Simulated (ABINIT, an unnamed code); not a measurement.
# Cu2WS4 (P-42m): changed settings of a GW run in ABINIT

A base run on Cu2WS4 (P-42m), then changed inputs.

Main program and level: ABINIT 10.8.3; LDA and many-body steps on it, plane waves.

Report form: the programs' logs are mostly left out.

In doubt: a PseudoDojo file used here is known to give poor structures and forces, which bears on pressures, cells, forces and phonons.

## (1) Starting point

The structure is tetragonal, space group P-42m (No. 111). The conventional cell has a = 5.414 Å, b = 5.414 Å, c = 5.484 Å, α = 90.00°, β = 90.00°, γ = 90.00°. Nearest to Cu lie 4 S at 2.31 Å. Nearest to W lie 4 S at 2.23 Å. Nearest to S lie 1 W at 2.23 Å and 2 Cu at 2.31 Å. Farther neighbours and most contacts between anions are not listed.

As a file:

```cif
data_structure
_symmetry_space_group_name_H-M 'P 1'
_symmetry_Int_Tables_number 1
_cell_length_a 5.4140
_cell_length_b 5.4140
_cell_length_c 5.4839
_cell_angle_alpha 90.000
_cell_angle_beta 90.000
_cell_angle_gamma 90.000
_cell_volume 160.74
loop_
_atom_site_label
_atom_site_type_symbol
_atom_site_fract_x
_atom_site_fract_y
_atom_site_fract_z
_atom_site_occupancy
Cu1 Cu 0.00000 0.50000 0.00000 1
Cu2 Cu 0.50000 0.00000 0.00000 1
W3 W 0.00000 0.00000 0.00000 1
S4 S 0.23815 0.76185 0.23519 1
S5 S 0.76185 0.76185 0.76481 1
S6 S 0.23815 0.23815 0.76481 1
S7 S 0.76185 0.23815 0.23519 1
```

The cell and positions are those that the Materials Project relaxed with its own functionals (PBE, PBE+U or r2SCAN), kept fixed. Spin-orbit coupling is left out unless a step names it.

## (2) Screening, 2×2×2 mesh, 172 bands, screening to 141.5 eV

This step: ABINIT 10.8.3; RPA screening on LDA, plane waves, norm-conserving pseudopotentials.

The RPA dielectric matrix is built and inverted for each q.

Input file run.abi:

```
acell 3*1.0 Angstrom
rprim 
  5.414008660000 0.000000000000 0.000000000000
  0.000000000000 5.414008660000 0.000000000000
  0.000000000000 0.000000000000 5.483928590000
ntypat 3
znucl 29 74 16
natom 7
typat 1 1 2 3 3 3 3
xred 
  0.000000000000 0.500000000000 0.000000000000
  0.500000000000 0.000000000000 0.000000000000
  0.000000000000 0.000000000000 0.000000000000
  0.238152940000 0.761847060000 0.235190380000
  0.761847060000 0.761847060000 0.764809620000
  0.238152940000 0.238152940000 0.764809620000
  0.761847060000 0.238152940000 0.235190380000
pp_dirpath "pseudos"
pseudos "Cu.upf, W.upf, S.upf"
ecut 38
ngkpt 2 2 2
nshiftk 1
shiftk 0 0 0
kptopt 1
chksymbreak 0
istwfk *1
occopt 1
irdwfk 1
optdriver 3
nband 172
ecuteps 5.2
inclvkb 2
awtr 1
symchi 1
indata_prefix "in"
outdata_prefix "out"
tmpdata_prefix "tmp"
```

On the command line:

```
$ OMP_NUM_THREADS=1 mpirun -n 4 abinit run.abi > log
```

It took 2.9 min on 4 MPI ranks of Intel Xeon 6975P-C (Granite Rapids), shared host; peak memory 3 GiB; 11 min of CPU time.

This step gave:

```yaml
eps_infinity_with_local_fields_on_this_mesh_along_the_program_s_q_direction: 4.943
the_same_without_local_fields: 7.364
plasma_frequency: 25.53 eV
plane_waves_in_the_screening_matrix: 619
```

Local fields lower ε∞ by 33 %. On a Γ-centred mesh this coarse the value itself is usually too large, while a short band sum pulls it down.

## (3) Base

The self-energy is evaluated for the states that the input lists, and the levels follow from it, in one-shot runs by the linearised quasiparticle equation.

This step: G0W0 on LDA, plane waves, norm-conserving pseudopotentials.

Edit run.abi of step 2 so:

```diff
@@ -28,8 +28,19 @@
 irdwfk 1
-optdriver 3
+optdriver 4
 nband 172
+gwcalctyp 0
+ecutsigx 38
+symsigma 1
+nkptgw 3
+kptgw 
+  0.5000000000 0.5000000000 0.5000000000
+  0.5000000000 0.0000000000 0.0000000000
+  0.0000000000 0.0000000000 0.0000000000
+bdgw 
+  36 40
+  37 40
+  36 40
 ecuteps 5.2
-inclvkb 2
-awtr 1
-symchi 1
+irdscr 1
+ppmodel 1
 indata_prefix "in"
```

The job ended after 55 s (4 MPI ranks; peak memory 2.2 GiB).

This step gave:

| Quantity | Value |
| --- | --- |
| G0W0 gap on the points computed | 2.716 eV |
| starting gap on the mesh | 1.373 eV |
| k of the valence top | 0.5, 0.5, 0.5 |
| k of the conduction bottom | 0.5, 0, 0 |
| Z at the valence top | 0.753 |
| Z at the conduction bottom | 0.785 |
| least direct G0W0 gap on the computed points | 3.164 eV |

The gap on the mesh goes from 1.37 eV to 2.72 eV, a correction of +1.34 eV.

## (4) Smaller part of the screening matrix

Edit run.abi of step 3 so:

```diff
@@ -42,3 +42,3 @@
   36 40
-ecuteps 5.2
+ecuteps 2.6
 irdscr 1
```

The job ended after 13 s (4 MPI ranks; peak memory 1.6 GiB).

Numbers from this step:

- G0W0 gap on the points computed: 2.859 eV
- starting gap on the mesh: 1.373 eV
- k of the valence top: 0.5, 0.5, 0.5
- k of the conduction bottom: 0.5, 0, 0
- Z at the valence top: 0.765
- Z at the conduction bottom: 0.792
- least direct G0W0 gap on the computed points: 3.232 eV

## (5) Contour deformation on a plasmon-pole file

Edit run.abi of step 4 so:

```diff
@@ -30,3 +30,3 @@
 nband 172
-gwcalctyp 0
+gwcalctyp 2
 ecutsigx 38
@@ -42,5 +42,4 @@
   36 40
-ecuteps 2.6
+ecuteps 5.2
 irdscr 1
-ppmodel 1
 indata_prefix "in"
```

Wall time 5.3 s (4 MPI ranks); peak memory 1.6 GiB.

The run stopped with an error after 5.3 s.

The fault put into this input: contour deformation on a plasmon-pole file.

## (6) Side by side

Times are wall times on 4 MPI ranks of Intel Xeon 6975P-C (Granite Rapids), shared host, good to a factor of about two. A run's time includes the screening step that it read.

| run | mesh | bands | screening cutoff (eV) | DFT gap (eV) | gap on the mesh (eV) | direct (eV) | ε∞ used | time |
| --- | --- | --- | --- | --- | --- | --- | --- | --- |
| base | 2×2×2 | 172 | 141.5 | 1.373 | 2.716 | 3.164 | 4.94 | 3.8 min |
| smaller part of the screening matrix | 2×2×2 | 172 | 70.7 | 1.373 | 2.859 | 3.232 | 4.94 | 3.1 min |

## (7) Outcome

| Item | Value |
| --- | --- |
| base | 2.716 eV |
| smaller part of the screening matrix | 2.859 eV |
| known limits | not at the basis limit; d shell near the gap, gap tends to lie low; no spin-orbit coupling; coarse k mesh |

In words: Smaller part of the screening matrix: +0.143 eV against base (keys changed: ecuteps). Bands and cutoff are finite, so the gap is not at the basis limit. The miss can reach some tenths of an eV and take either sign; the mesh is an error of its own. In the G0W0 runs levels were corrected at 3 k points alone, so a gap called «on the mesh» is the least over those, and an edge elsewhere would be missed. The 2×2×2 mesh is coarse for this cell, which bears on the long-range parts of exchange and screening. A d shell, filled or nearly so, lies near the gap. One-shot GW converges very slowly in bands there, not always from below, and on a semilocal start the gap tends to come out low; starts rich in exact exchange can overshoot instead. The many-body steps are scalar-relativistic: spin-orbit coupling is not in them.

[Paths, hosts, dates, memory and timing lines, banners, echoed tables and standing remarks are left out of the program output.]

[Logs are printed without paths, hosts, clocks, repeated set-up lines and the standing remarks that a program may print on its own settings, such as how far it seeks lower states.]

[Runs of the session that timed out or met a known fault of the program may be left out.]

[Hosts, paths, dates, database ids (printed as entryN), source tags and the programs' standing remarks are cut or masked in the printed files.]

[G0W0 gaps are taken among the corrected bands and points alone; a level outside them can change the order at an edge.]

[Where the unnamed code stands beside ABINIT at settings called matched, ABINIT's density can come from a denser mesh and the files from another edition; pairs whose starting gaps differed by over 0.03 eV were left out, so agreement reads better than it is.]
